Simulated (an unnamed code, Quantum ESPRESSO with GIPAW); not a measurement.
# Solid-state NMR of ZnH8N4Cl2 by GIPAW

The task is to compute NMR shifts of ZnH8N4Cl2 site by site and to simulate its spectra.

Calculated with Quantum ESPRESSO with GIPAW 8.0dev (patched build); DFT, PBEsol, plane-wave PAW (pslibrary 1.0.0 recipes), scalar-relativistic, GIPAW; a patched development version of the program.

## (1) Set-up

The structure is monoclinic, space group C2/m (No. 12). Conventional cell: a = 8.990 Å, b = 7.920 Å, c = 4.130 Å, α = 90.00°, β = 105.53°, γ = 90.00°. Zn has 4 N at 2.16 Å and 2 Cl at 2.57 Å nearest. Nearest to Cl lie 4 H at 2.31 to 2.60 Å and 1 Zn at 2.57 Å. Nearest to N lie 4 H at 1.04 to 2.05 Å and 1 N at 1.44 Å and 1 Zn at 2.16 Å. Nearest to H lie 1 N at 1.04 Å. H has 1 N at 1.04 Å nearest. Farther neighbours and most contacts between anions are not listed.

The cell is an entry of the Crystallography Open Database; it need not be the form that is stable at ambient conditions.

This structure had its atoms relaxed beforehand (DFT, PBEsol, plane-wave PAW (pslibrary 1.0.0 recipes), Quantum ESPRESSO with GIPAW), starting from the database entry, since shieldings follow bond lengths closely.

## (2) Ground state

The shielding is a linear response of the occupied states, which this run provides. It is converged far beyond what an energy needs, since the response uses the wavefunctions themselves. No empty states are asked for: the response is solved without them. The mesh has a spacing of 0.36 Å⁻¹ at most. The PAW files were made with ld1.x from the pslibrary 1.0.0 recipes, with GIPAW reconstruction switched on.

Input file scf.in:

```
&control
  calculation = 'scf'
  prefix = 'x'
  outdir = './tmp/'
  pseudo_dir = './'
/
&system
  ibrav = 0
  nat = 15
  ntyp = 4
  ecutwfc = 55
  ecutrho = 340
  nbnd = 27
/
&electrons
  conv_thr = 1.0d-10
  mixing_beta = 0.7
  electron_maxstep = 100
/
ATOMIC_SPECIES
  Zn 65.380 Zn.pbesol-dn-kjpaw_psl.1.0.0-gipaw.UPF
  Cl 35.450 Cl.pbesol-n-kjpaw_psl.1.0.0-gipaw.UPF
  N 14.007 N.pbesol-n-kjpaw_psl.1.0.0-gipaw.UPF
  H 1.008 H.pbesol-kjpaw_psl.1.0.0-gipaw.UPF
CELL_PARAMETERS angstrom
  4.49500000 -3.96000000 0.00000000
  4.49500000 3.96000000 0.00000000
  -1.10577816 0.00000000 3.97921533
ATOMIC_POSITIONS crystal
  Zn 0.00000000 -0.00000000 0.00000000
  Cl 0.71329321 0.71329321 -0.00558308
  Cl 0.28670679 0.28670679 0.00558308
  N 0.23873343 0.86298126 0.39181552
  N 0.13701874 0.76126657 0.60818448
  N 0.76126657 0.13701874 0.60818448
  N 0.86298126 0.23873343 0.39181552
  H 0.36241312 0.74872832 0.29110323
  H 0.25127168 0.63758688 0.70889677
  H 0.63758688 0.25127168 0.70889677
  H 0.74872832 0.36241312 0.29110323
  H 0.31763834 1.00100100 0.54486281
  H -0.00100100 0.68236166 0.45513719
  H 0.68236166 -0.00100100 0.45513719
  H 1.00100100 0.31763834 0.54486281
K_POINTS automatic
  3 3 5 0 0 0
```

The run is started by

```sh
> mpirun -np 4 pw.x -nk 4 -in scf.in > scf.out
```

The log of the run:

```text
[...]
as large as its charge; the limit is 4.5
     Functions over the limit replaced by smooth ones with the moment of the charge, as mend_augmentation asks: 2
     This moves results (see INPUT_PW). Waves and levels in the save fit builds from 8.0dev_s219 on
     using ibrav=0 with symmetry is DISCOURAGED, use correct ibrav instead

     bravais-lattice index     =            0
     lattice parameter (alat)  =      11.3205  a.u.
     unit-cell volume          =     955.9802 (a.u.)^3
     number of atoms/cell      =           15
     number of atomic types    =            4
     number of electrons       =        54.00
     number of Kohn-Sham states=           27
     kinetic-energy cutoff     =      55.0000  Ry
     charge density cutoff     =     340.0000  Ry
     scf convergence threshold =      1.0E-10
     mixing beta               =       0.7000
     number of iterations used =            8  plain     mixing
     Exchange-correlation= SLA-PW-PSX-PSC
                           (   1   4  10   8   0   0   0)
[...]
Zn               12.00    65.38000     Zn( 1.00)
     Cl                7.00    35.45000     Cl( 1.00)
     N                 5.00    14.00700     N ( 1.00)
     H                 1.00     1.00800     H ( 1.00)

      4 Sym. Ops., with inversion, found
[...]
number of k points=    16
[...]
Dense  grid:   101185 G-vectors     FFT dimensions: (  72,  72,  45)

     Smooth grid:    52721 G-vectors     FFT dimensions: (  54,  54,  40)

     Check: negative core charge=   -0.000005

     Initial potential from superposition of free atoms

     starting charge      53.9964, renormalised to      54.0000
     Starting wfcs are   41 randomized atomic wfcs

     Self-consistent Calculation

     iteration #  1     ecut=    55.00 Ry     beta= 0.70
     Davidson diagonalization with overlap
     ethr =  1.00E-02,  avg # of iterations =  2.0

     total energy              =    -517.29748366 Ry
     estimated scf accuracy    <       1.05903506 Ry

     iteration #  2     ecut=    55.00 Ry     beta= 0.70
     Davidson diagonalization with overlap
     ethr =  1.96E-03,  avg # of iterations =  2.1

     total energy              =    -517.54693324 Ry
     estimated scf accuracy    <       0.44226359 Ry

     iteration #  3     ecut=    55.00 Ry     beta= 0.70
     Davidson diagonalization with overlap
     ethr =  8.19E-04,  avg # of iterations =  2.0

     total energy              =    -517.63745001 Ry
     estimated scf accuracy    <       0.01422242 Ry

[...]
total energy              =    -517.64164906 Ry
[...]
iteration # 13     ecut=    55.00 Ry     beta= 0.70
     Davidson diagonalization with overlap
     ethr =  3.04E-12,  avg # of iterations =  2.0

     total energy              =    -517.64164906 Ry
     estimated scf accuracy    <          2.1E-10 Ry

     iteration # 14     ecut=    55.00 Ry     beta= 0.70
     Davidson diagonalization with overlap
     ethr =  3.80E-13,  avg # of iterations =  5.0

     End of self-consistent calculation
     [one-electron energies left out]

!    total energy              =    -517.64164906 Ry
     total all-electron energy =     -5878.701355 Ry
     estimated scf accuracy    <          3.7E-13 Ry

     The total energy is the sum of the following terms:
     one-electron contribution =    -176.65477702 Ry
     hartree contribution      =     121.23205923 Ry
     xc contribution           =     -96.53303132 Ry
     ewald contribution        =    -153.87272304 Ry
     one-center paw contrib.   =    -211.81317691 Ry

     convergence has been achieved in  14 iterations
[...]
JOB DONE.
```

It took 40 s on 4 MPI ranks of Arm Neoverse V1, shared host; peak memory 0.87 GiB; 2.7 min of CPU time.

It converged in 14 cycles to an estimated accuracy of 4e-13 Ry, on 16 irreducible k-points.

## (3) Shieldings

The job finds the current that a weak uniform field induces (applied as a long wave, q_gipaw) and the field that this current makes at each nucleus. On atoms with p or d valence electrons much of the paramagnetic part arises close to the nucleus, where the PAW partial waves rebuild the true states. pawproj makes the reconstruction use the PAW data sets' own projectors.

Input file nmr.in:

```
&inputgipaw
  job = 'nmr'
  prefix = 'x'
  tmp_dir = './tmp/'
  restart_mode = 'from_scratch'
  verbosity = 'low'
  q_gipaw = 0.01
  spline_ps = .true.
  conv_threshold = 1.0d-11
  use_nmr_macroscopic_shape = .false.
  pawproj(1) = .true.
  pawproj(2) = .true.
  pawproj(3) = .true.
  pawproj(4) = .true.
/
```

The run is started by

```sh
> mpirun -np 4 gipaw.x -in nmr.in > nmr.out
```

The log of the run:

```text
[banner, memory and clock lines left out]
[a note of our patched build left out]

     Parallelizing q-star over 1 images

     IMPORTANT: XC functional enforced from input :
     Exchange-correlation= PBESOL
                           (   1   4  10   8   0   0   0)
     Any further DFT definition will be discarded
     Please, verify this is what you really want

     In N.pbesol-n-kjpaw_psl.1.0.0-gipaw.UPF the largest augmentation function (projectors 1 and 4, L = 1) is 9.4 times
     as large as its charge; the limit is 4.5
     Functions over the limit replaced by smooth ones with the moment of the charge, as in the saved run: 2

     Check: negative core charge=   -0.000005
[...]
projs nearly linearly dependent: l=0  n1,n2= 1, 2  s=  0.99970544
[...]
alpha_pv=     38.5071 eV

     spline_ps is .false., expect some extrapolation errors

     q-space interpolation up to    66.00 Rydberg

     GIPAW job: nmr
     NMR macroscopic correction: no
[...]
Computing the magnetic susceptibility     isolve=0    ethr=  0.1000E-10
     Starting from scratch
     k-point #    1 of    16      pool #  1    cpu time:       1.7
[...]
End of magnetic susceptibility calculation

     f-sum rule (1st term):
           -48.2602         -0.0000          0.0334
            -0.0000        -48.1782         -0.0000
             0.0301         -0.0000        -48.1954

     f-sum rule (2nd term):
            -0.6973         -0.0000         -0.0335
            -0.0000         -0.7804         -0.0000
            -0.0303          0.0000         -0.7651

     f-sum rule (should be   -48.9606):
           -48.9575         -0.0000         -0.0001
            -0.0000        -48.9586         -0.0000
            -0.0002         -0.0000        -48.9606

[... susceptibilities left out ...]
     Contributions to the NMR chemical shifts: -------------------------------

     Macroscopic shape contribution in ppm:                    0.00
             0.0000          0.0000          0.0000
             0.0000          0.0000          0.0000
             0.0000          0.0000          0.0000

     Core contribution in ppm:

     Atom  1  Zn  pos: (  0.000000  0.000000  0.000000)  core sigma:        2274.59
     Atom  2  Cl  pos: (  1.071468  0.000000 -0.003709)  core sigma:        1049.87
     Atom  3  Cl  pos: (  0.429230  0.000000  0.003709)  core sigma:        1049.87
     Atom  4  N   pos: (  0.754347  0.412654  0.260263)  core sigma:         235.22
     Atom  5  N   pos: (  0.561765  0.412654  0.403986)  core sigma:         235.22
     Atom  6  N   pos: (  0.561765 -0.412654  0.403986)  core sigma:         235.22
     Atom  7  N   pos: (  0.754347 -0.412654  0.260263)  core sigma:         235.22
     Atom  8  H   pos: (  0.780010  0.255370  0.193365)  core sigma:           0.00
     Atom  9  H   pos: (  0.536101  0.255370  0.470884)  core sigma:           0.00
     Atom 10  H   pos: (  0.536101 -0.255370  0.470884)  core sigma:           0.00
     Atom 11  H   pos: (  0.780010 -0.255370  0.193365)  core sigma:           0.00
     Atom 12  H   pos: (  0.888865  0.451731  0.361925)  core sigma:           0.00
     Atom 13  H   pos: (  0.427246  0.451731  0.302325)  core sigma:           0.00
     Atom 14  H   pos: (  0.427246 -0.451731  0.302325)  core sigma:           0.00
     Atom 15  H   pos: (  0.888865 -0.451731  0.361925)  core sigma:           0.00

     Bare contribution in ppm:

     Atom  1  Zn  pos: (  0.000000  0.000000  0.000000)  bare sigma:          34.68
[...]
Atom  2  Cl  pos: (  1.071468  0.000000 -0.003709)  bare sigma:          78.95
[...]
Atom  3  Cl  pos: (  0.429230  0.000000  0.003709)  bare sigma:          78.95
[...]
Atom  4  N   pos: (  0.754347  0.412654  0.260263)  bare sigma:          16.24
[...]
Atom  5  N   pos: (  0.561765  0.412654  0.403986)  bare sigma:          16.24
[...]
Atom  6  N   pos: (  0.561765 -0.412654  0.403986)  bare sigma:          16.24
[...]
Atom  7  N   pos: (  0.754347 -0.412654  0.260263)  bare sigma:          16.24
[...]
Atom  8  H   pos: (  0.780010  0.255370  0.193365)  bare sigma:          14.26
[...]
Atom  9  H   pos: (  0.536101  0.255370  0.470884)  bare sigma:          14.26
[...]
Atom 10  H   pos: (  0.536101 -0.255370  0.470884)  bare sigma:          14.26
[...]
Atom 11  H   pos: (  0.780010 -0.255370  0.193365)  bare sigma:          14.26
[...]
Atom 12  H   pos: (  0.888865  0.451731  0.361925)  bare sigma:          13.77
[...]
Atom 13  H   pos: (  0.427246  0.451731  0.302325)  bare sigma:          13.77
[...]
Atom 14  H   pos: (  0.427246 -0.451731  0.302325)  bare sigma:          13.77
[...]
Atom 15  H   pos: (  0.888865 -0.451731  0.361925)  bare sigma:          13.77
[...]
Diamagnetic contribution in ppm:

     Atom  1  Zn  pos: (  0.000000  0.000000  0.000000)  dia sigma:         214.27
[...]
Atom 15  H   pos: (  0.888865 -0.451731  0.361925)  para sigma:           0.00
[...]
Paramagnetic US occ-occ contribution in ppm:

     Atom  1  Zn  pos: (  0.000000  0.000000  0.000000)  para_oo sigma:          -1.66
[...]
Atom  2  Cl  pos: (  1.071468  0.000000 -0.003709)  para_oo sigma:          -0.58
[...]
Atom  3  Cl  pos: (  0.429230  0.000000  0.003709)  para_oo sigma:          -0.58
[...]
Atom  4  N   pos: (  0.754347  0.412654  0.260263)  para_oo sigma:          -0.25
[...]
Atom  5  N   pos: (  0.561765  0.412654  0.403986)  para_oo sigma:          -0.25
[...]
Atom  6  N   pos: (  0.561765 -0.412654  0.403986)  para_oo sigma:          -0.25
[...]
Atom  7  N   pos: (  0.754347 -0.412654  0.260263)  para_oo sigma:          -0.25
[...]
Atom  8  H   pos: (  0.780010  0.255370  0.193365)  para_oo sigma:           0.00
[...]
Atom  9  H   pos: (  0.536101  0.255370  0.470884)  para_oo sigma:           0.00
[...]
Atom 10  H   pos: (  0.536101 -0.255370  0.470884)  para_oo sigma:           0.00
[...]
Atom 11  H   pos: (  0.780010 -0.255370  0.193365)  para_oo sigma:           0.00
[...]
Atom 12  H   pos: (  0.888865  0.451731  0.361925)  para_oo sigma:           0.00
[...]
Atom 13  H   pos: (  0.427246  0.451731  0.302325)  para_oo sigma:           0.00
[...]
Atom 14  H   pos: (  0.427246 -0.451731  0.302325)  para_oo sigma:           0.00
[...]
Atom 15  H   pos: (  0.888865 -0.451731  0.361925)  para_oo sigma:           0.00
[...]
Paramagnetic US L_R Q_R contribution in ppm:

     Atom  1  Zn  pos: (  0.000000  0.000000  0.000000)  para_lq sigma:       -1786.88
[...]
Atom  2  Cl  pos: (  1.071468  0.000000 -0.003709)  para_lq sigma:         154.16
[...]
Atom  3  Cl  pos: (  0.429230  0.000000  0.003709)  para_lq sigma:         154.16
[...]
Atom  4  N   pos: (  0.754347  0.412654  0.260263)  para_lq sigma:         -48.84
[...]
Atom  5  N   pos: (  0.561765  0.412654  0.403986)  para_lq sigma:         -48.84
[...]
Atom  6  N   pos: (  0.561765 -0.412654  0.403986)  para_lq sigma:         -48.84
[...]
Atom  7  N   pos: (  0.754347 -0.412654  0.260263)  para_lq sigma:         -48.84
[...]
Atom  8  H   pos: (  0.780010  0.255370  0.193365)  para_lq sigma:           0.00
[...]
Atom  9  H   pos: (  0.536101  0.255370  0.470884)  para_lq sigma:           0.00
[...]
Atom 10  H   pos: (  0.536101 -0.255370  0.470884)  para_lq sigma:           0.00
[...]
Atom 11  H   pos: (  0.780010 -0.255370  0.193365)  para_lq sigma:           0.00
[...]
Atom 12  H   pos: (  0.888865  0.451731  0.361925)  para_lq sigma:           0.00
[...]
Atom 13  H   pos: (  0.427246  0.451731  0.302325)  para_lq sigma:           0.00
[...]
Atom 14  H   pos: (  0.427246 -0.451731  0.302325)  para_lq sigma:           0.00
[...]
Atom 15  H   pos: (  0.888865 -0.451731  0.361925)  para_lq sigma:           0.00
[...]
Total NMR chemical shifts in ppm: ---------------------------------------
     (adopting the Simpson convention for anisotropy and asymmetry)-----------

     Atom  1  Zn  pos: (  0.000000  0.000000  0.000000)  Total sigma:        1482.30
          1459.1653          0.0000          3.7656
             0.0000       1481.3897          0.0000
            40.0325         -0.0000       1506.3489

     Zn      1    anisotropy:     48.97    eta:    0.9442
[...]
Atom  2  Cl  pos: (  1.071468  0.000000 -0.003709)  Total sigma:         910.48
           864.0437         -0.0000         41.6752
            -0.0000        973.6759         -0.0000
            42.9154         -0.0000        893.7190

     Cl      2    anisotropy:   -114.63    eta:    0.6539
[...]
Atom  3  Cl  pos: (  0.429230  0.000000  0.003709)  Total sigma:         910.48
[... its tensor is left out ...]
     Atom  4  N   pos: (  0.754347  0.412654  0.260263)  Total sigma:         152.61
           153.4638          3.4250        -10.6756
             5.2665        144.4993          6.5340
           -25.1121          2.9407        159.8627

     N       4    anisotropy:     33.38    eta:    0.6326
[...]
Atom  5  N   pos: (  0.561765  0.412654  0.403986)  Total sigma:         152.61
[... its tensor is left out ...]
     Atom  6  N   pos: (  0.561765 -0.412654  0.403986)  Total sigma:         152.61
[... its tensor is left out ...]
     Atom  7  N   pos: (  0.754347 -0.412654  0.260263)  Total sigma:         152.61
[... its tensor is left out ...]
     Atom  8  H   pos: (  0.780010  0.255370  0.193365)  Total sigma:          15.30
            13.4090         -3.7784         -3.1394
            -3.2049         20.2692          5.7913
            -2.2031          5.9143         12.2217

     H       8    anisotropy:     14.51    eta:    0.3086
[...]
Atom  9  H   pos: (  0.536101  0.255370  0.470884)  Total sigma:          15.30
[... its tensor is left out ...]
     Atom 10  H   pos: (  0.536101 -0.255370  0.470884)  Total sigma:          15.30
[... its tensor is left out ...]
     Atom 11  H   pos: (  0.780010 -0.255370  0.193365)  Total sigma:          15.30
[... its tensor is left out ...]
     Atom 12  H   pos: (  0.888865  0.451731  0.361925)  Total sigma:          14.81
            17.2470          2.4232          6.3392
             1.5042         10.3434          4.9034
             4.4524          4.4721         16.8356

     H      12    anisotropy:     13.89    eta:    0.5143
[...]
Atom 13  H   pos: (  0.427246  0.451731  0.302325)  Total sigma:          14.81
[... its tensor is left out ...]
     Atom 14  H   pos: (  0.427246 -0.451731  0.302325)  Total sigma:          14.81
[... its tensor is left out ...]
     Atom 15  H   pos: (  0.888865 -0.451731  0.361925)  Total sigma:          14.81
[... its tensor is left out ...]
```

It took 7.6 min on 4 MPI ranks; peak memory 0.54 GiB; 31 min of CPU time.

The f-sum rule is met to 0.0031 of 49.0 (0.006 %). Converged shieldings require that this miss be small, but a small miss does not prove them. This build smooths some augmentation functions of the files as it reads them, which, it says, moves results; by how much was not measured here.

From the symmetric part of each tensor, with principal values σ11 ≤ σ22 ≤ σ33: σ_iso is their mean, the span is σ33 − σ11 and the skew 3(σ_iso − σ22)/span. (gipaw.x prints an anisotropy in another convention.)

| site | atom no. | atoms in cell | σ_iso (ppm) | span (ppm) | skew |
| --- | --- | --- | --- | --- | --- |
| Zn | 1 | 1 | 1482 | 64 | 0.04 |
| Cl | 2 | 2 | 910.5 | 139.6 | -0.28 |
| N | 4 | 4 | 152.6 | 40.4 | 0.30 |
| H(1) | 8 | 4 | 15.30 | 16.01 | 0.63 |
| H(2) | 12 | 4 | 14.81 | 16.27 | 0.41 |

The macroscopic shape term is switched off. For a spherical sample the valence susceptibility of this run would add about 9 ppm to every site, a rough estimate, since the susceptibility converges slowly and lacks part of the PAW terms. Differences within the crystal don't depend on it, but shieldings of different compounds can't be compared to better than a few ppm without it.

In this run the largest span is that of Cl (site symmetry m), with principal values 834.1, 923.7 and 973.7 ppm.

How the isotropic values are made up (ppm). The core part is that of the free atom's core; bare is the current of the smooth valence states; the last two are what the PAW spheres add to the diamagnetic and the paramagnetic current:

| site | core | bare | reconstruction, dia | reconstruction, para |
| --- | --- | --- | --- | --- |
| Zn | 2274.6 | 34.7 | 214.3 | -1041.2 |
| Cl | 1049.9 | 79.0 | -8.0 | -210.3 |
| N | 235.2 | 16.2 | 6.8 | -105.7 |
| H(1) | 0.0 | 14.3 | 1.0 | 0.0 |
| H(2) | 0.0 | 13.8 | 1.0 | 0.0 |

(Continued in part 2 of 2.)

[Banner, clock, file and message-heading lines were taken out of the pw.x and gipaw.x logs.]

[Logs are printed without paths, hosts, clocks, repeated set-up lines and the standing remarks that a program may print on its own settings, such as how far it seeks lower states.]

[Hosts, paths, dates, database ids (printed as entryN), source tags and the programs' standing remarks are cut or masked in the printed files.]

[Where no reference line passes its bar on scatter, no shift is given, so a measured shift of this compound may stand uncompared.]
